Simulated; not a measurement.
# ZnS (F-43m): the host for defect calculations, part 2 of 2

Aim: the runs on the perfect crystal ZnS (F-43m) that a defect calculation needs first.

Plane-wave PAW DFT, r2SCAN; relaxation of the host's cell and atoms; PAW set soft_1 (the session's first sound run).

So far. Step 3 (Dielectric tensors of the host): The electronic dielectric tensor is isotropic, 6.09. The static dielectric tensor is isotropic, 9.21.

### 5. Defect free supercell at the zone centre

Level of this step: plane-wave PAW DFT, r2SCAN; single point of the defect-free host, a test of the k-point sampling; PAW set soft_1.

The supercell is run at the zone centre, to see how far that sampling misses the dense mesh.

System of this step: ZnS (F-43m). The cell holds 54 atoms: 27 Zn and 27 S. Cell: a = 11.435 Å, b = 11.435 Å, c = 11.435 Å, α = 60.0°, β = 60.0°, γ = 60.0°.

The input, pristine.sampling_gamma/input.yaml:

```yaml
crystal:
  lattice:
    - [0.0, 8.0854837747, 8.0854837747]
    - [8.0854837747, 0.0, 8.0854837747]
    - [8.0854837747, 8.0854837747, 0.0]
  atoms:
    - { symbol: Zn, position: [0.0, 0.0, 0.0] }
    - { symbol: S, position: [0.25, 0.25, 0.25] }
    - { symbol: Zn, position: [0.0, 0.0, 0.3333333333] }
    - { symbol: S, position: [0.25, 0.25, 0.5833333333] }
    - { symbol: Zn, position: [0.0, 0.0, 0.6666666667] }
    - { symbol: S, position: [0.25, 0.25, 0.9166666667] }
    - { symbol: Zn, position: [0.0, 0.3333333333, 0.0] }
    - { symbol: S, position: [0.25, 0.5833333333, 0.25] }
    - { symbol: Zn, position: [0.0, 0.3333333333, 0.3333333333] }
    - { symbol: S, position: [0.25, 0.5833333333, 0.5833333333] }
    - { symbol: Zn, position: [0.0, 0.3333333333, 0.6666666667] }
    - { symbol: S, position: [0.25, 0.5833333333, 0.9166666667] }
    - { symbol: Zn, position: [0.0, 0.6666666667, 0.0] }
    - { symbol: S, position: [0.25, 0.9166666667, 0.25] }
    - { symbol: Zn, position: [0.0, 0.6666666667, 0.3333333333] }
    - { symbol: S, position: [0.25, 0.9166666667, 0.5833333333] }
    - { symbol: Zn, position: [0.0, 0.6666666667, 0.6666666667] }
    - { symbol: S, position: [0.25, 0.9166666667, 0.9166666667] }
    - { symbol: Zn, position: [0.3333333333, 0.0, 0.0] }
    - { symbol: S, position: [0.5833333333, 0.25, 0.25] }
    - { symbol: Zn, position: [0.3333333333, 0.0, 0.3333333333] }
    - { symbol: S, position: [0.5833333333, 0.25, 0.5833333333] }
    - { symbol: Zn, position: [0.3333333333, 0.0, 0.6666666667] }
    - { symbol: S, position: [0.5833333333, 0.25, 0.9166666667] }
    - { symbol: Zn, position: [0.3333333333, 0.3333333333, 0.0] }
    - { symbol: S, position: [0.5833333333, 0.5833333333, 0.25] }
    - { symbol: Zn, position: [0.3333333333, 0.3333333333, 0.3333333333] }
    - { symbol: S, position: [0.5833333333, 0.5833333333, 0.5833333333] }
    - { symbol: Zn, position: [0.3333333333, 0.3333333333, 0.6666666667] }
    - { symbol: S, position: [0.5833333333, 0.5833333333, 0.9166666667] }
    - { symbol: Zn, position: [0.3333333333, 0.6666666667, 0.0] }
    - { symbol: S, position: [0.5833333333, 0.9166666667, 0.25] }
    - { symbol: Zn, position: [0.3333333333, 0.6666666667, 0.3333333333] }
    - { symbol: S, position: [0.5833333333, 0.9166666667, 0.5833333333] }
    - { symbol: Zn, position: [0.3333333333, 0.6666666667, 0.6666666667] }
    - { symbol: S, position: [0.5833333333, 0.9166666667, 0.9166666667] }
    - { symbol: Zn, position: [0.6666666667, 0.0, 0.0] }
    - { symbol: S, position: [0.9166666667, 0.25, 0.25] }
    - { symbol: Zn, position: [0.6666666667, 0.0, 0.3333333333] }
    - { symbol: S, position: [0.9166666667, 0.25, 0.5833333333] }
    - { symbol: Zn, position: [0.6666666667, 0.0, 0.6666666667] }
    - { symbol: S, position: [0.9166666667, 0.25, 0.9166666667] }
    - { symbol: Zn, position: [0.6666666667, 0.3333333333, 0.0] }
    - { symbol: S, position: [0.9166666667, 0.5833333333, 0.25] }
    - { symbol: Zn, position: [0.6666666667, 0.3333333333, 0.3333333333] }
    - { symbol: S, position: [0.9166666667, 0.5833333333, 0.5833333333] }
    - { symbol: Zn, position: [0.6666666667, 0.3333333333, 0.6666666667] }
    - { symbol: S, position: [0.9166666667, 0.5833333333, 0.9166666667] }
    - { symbol: Zn, position: [0.6666666667, 0.6666666667, 0.0] }
    - { symbol: S, position: [0.9166666667, 0.9166666667, 0.25] }
    - { symbol: Zn, position: [0.6666666667, 0.6666666667, 0.3333333333] }
    - { symbol: S, position: [0.9166666667, 0.9166666667, 0.5833333333] }
    - { symbol: Zn, position: [0.6666666667, 0.6666666667, 0.6666666667] }
    - { symbol: S, position: [0.9166666667, 0.9166666667, 0.9166666667] }
basis:
  ecutwfc: 500
  xc_grid: 2
hamiltonian:
  xc: r2scan
  pseudopotentials: { kind: paw, paw: { folder: soft_1 } }
kpoints:
  mp_grid: { grid: [1, 1, 1] }
scf:
  occupations: { method: fermi_dirac, width: 0.01 }
  max_iter: 100
  lower_state_search: "off"
checkpoint:
  write: "../pristine.sampling_gamma.run"
  compress: false
  write_wavefunctions: false
  write_every: 100000
```

The run is started by

```sh
$ dft run input.yaml --threads 32 --pin off --max-ram 84787MiB --backend cuda --events-out ev --progress --plain --runs-dir out --max-vram 78GiB
```

Numbers of over 12 decimals in the logs are rounded to 6 here.

What it wrote:

```text
[...]
GPU FFT provider: cuFFT
GPU libraries: cuBLAS 13.8.1, cuFFT 12.4.0, cuSOLVER 12.3.2
[...]
Crystal: 54 atoms, lattice volume = 1057.178 Å³
Basis set: ecut = 500 eV, 26813 PW (Γ), exchange–correlation on 180×180×180 points (8 copies of the dense FFT grid, shifted against one another)
Bands: 297, of which v1, the nominal top of the filled ones, is band 243 counted from 1 (242 counted from 0)
Symmetry: 648 space group operations
[...]
k-points: 1
[...]
GPU buffer pool allocated for 729000 grid points (all kernels)
[...]
SCF iter   1: F=-114292.202503 eV  HF=-114299.327219 eV  |Δ(HF+E_count)|=         —  Δρ=5.45e-2  dr2=1.76e1  dr2_τ=4.86e-1  Hψ=1357
[...]
SCF iter   3: F=-114297.169093 eV  HF=-114297.703985 eV  |Δ(HF+E_count)|=   2.01e-1  Δρ=1.35e-2  dr2=1.29e0  dr2_τ=1.42e-2  Hψ=481
automatic band count: iteration 3 solves 281 bands in place of 297: the levels show a gap, and the empty bands left out lie too high to hold charge; the band table lists the bands solved (type scf.n_extra_bands for more)
SCF iter   4: F=-114297.628786 eV  HF=-114297.614221 eV  |Δ(HF+E_count)|=   8.98e-2  Δρ=3.78e-3  dr2=9.48e-2  dr2_τ=1.24e-3  Hψ=553
[...]
SCF iter   9: F=-114297.642042 eV  HF=-114297.642042 eV  |Δ(HF+E_count)|=   2.75e-7  Δρ=1.79e-6  dr2=3.40e-8  dr2_τ=2.26e-9  Hψ=993
SCF 1 converged in 9 iterations: F = -114297.642042 eV  dr2 = 3.40e-8
[...]
SCF converged after 9 iterations
Free energy (F): -114297.642042 eV
[...]
Internal energy: -114297.642042 eV  (E = F + TS)
E sigma→0 (E₀):  -114297.642042 eV
Fermi energy:    7.005240 eV
[...]
```

Elapsed: 1.1 s, on 1 × NVIDIA GB200 with 32 threads of Arm Neoverse V2, shared host; peak memory 1.3 GiB; 2.9 s of CPU time.

### 6. Defect free supercell at the quarter point

The supercell is run at one point off the zone centre, to see how far that sampling misses the dense mesh.

pristine.sampling_quarter/input.yaml, as its differences from pristine.sampling_gamma/input.yaml of step 5:

```diff
@@ -67,3 +67,3 @@
 kpoints:
-  mp_grid: { grid: [1, 1, 1] }
+  mp_grid: { grid: [1, 1, 1], shift: [0.25, 0.25, 0.25] }
 scf:
@@ -73,3 +73,3 @@
 checkpoint:
-  write: "../pristine.sampling_gamma.run"
+  write: "../pristine.sampling_quarter.run"
   compress: false
```

What it wrote:

```text
[...]
GPU FFT provider: cuFFT
GPU libraries: cuBLAS 13.8.1, cuFFT 12.4.0, cuSOLVER 12.3.2
[...]
Crystal: 54 atoms, lattice volume = 1057.178 Å³
Basis set: ecut = 500 eV, 26813 PW (Γ), exchange–correlation on 180×180×180 points (8 copies of the dense FFT grid, shifted against one another)
Bands: 297, of which v1, the nominal top of the filled ones, is band 243 counted from 1 (242 counted from 0)
Symmetry: 162 space group operations
k-points: 1
[...]
GPU buffer pool allocated for 729000 grid points (all kernels)
[...]
SCF iter   1: F=-114295.269823 eV  HF=-114302.058301 eV  |Δ(HF+E_count)|=         —  Δρ=5.38e-2  dr2=1.66e1  dr2_τ=4.26e-1  Hψ=1334
[...]
SCF iter   9: F=-114300.542505 eV  HF=-114300.542505 eV  |Δ(HF+E_count)|=   2.96e-7  Δρ=3.06e-6  dr2=6.81e-8  dr2_τ=3.60e-9  Hψ=977
SCF 1 converged in 9 iterations: F = -114300.542505 eV  dr2 = 6.81e-8
[...]
SCF converged after 9 iterations
Free energy (F): -114300.542505 eV
[...]
Internal energy: -114300.542505 eV  (E = F + TS)
E sigma→0 (E₀):  -114300.542505 eV
Fermi energy:    7.155535 eV
[...]
```

Elapsed: 1.5 s, on 1 × NVIDIA GB200 with 32 threads; peak memory 1.5 GiB.

### 7. What came out

```
primitive cell vectors, lengths                                      : 3.812, 3.812, 3.812 Å
electronic dielectric constant                                       : 6.09
static dielectric constant                                           : 9.21
gap on the k-mesh of the response run (PBEsol)                       : 2.00 eV
energy an atom at the zone centre alone less that on the dense mesh  : 0.103 eV
energy an atom at one point at (¼, ¼, ¼) less that on the dense mesh : 0.049 eV
```

In words: The k-mesh can miss the band edges, so this gap is an upper bound at this level. All at zero temperature.

[Logs are printed without paths, hosts, clocks, repeated set-up lines and the standing remarks that a program may print on its own settings, such as how far it seeks lower states.]

[Hosts, paths, dates, database ids (printed as entryN), source tags and the programs' standing remarks are cut or masked in the printed files.]

[Runs of the host that timed out are not shown.]

[For some hosts the program warned that the k-mesh of the response run may be too coarse for force constants and the static dielectric constant; such warnings are not always shown.]

[The program warned that the k-mesh of a response run behind this text may be too coarse: force constants, and the static dielectric constant and all else formed from them, are not shown converged.]
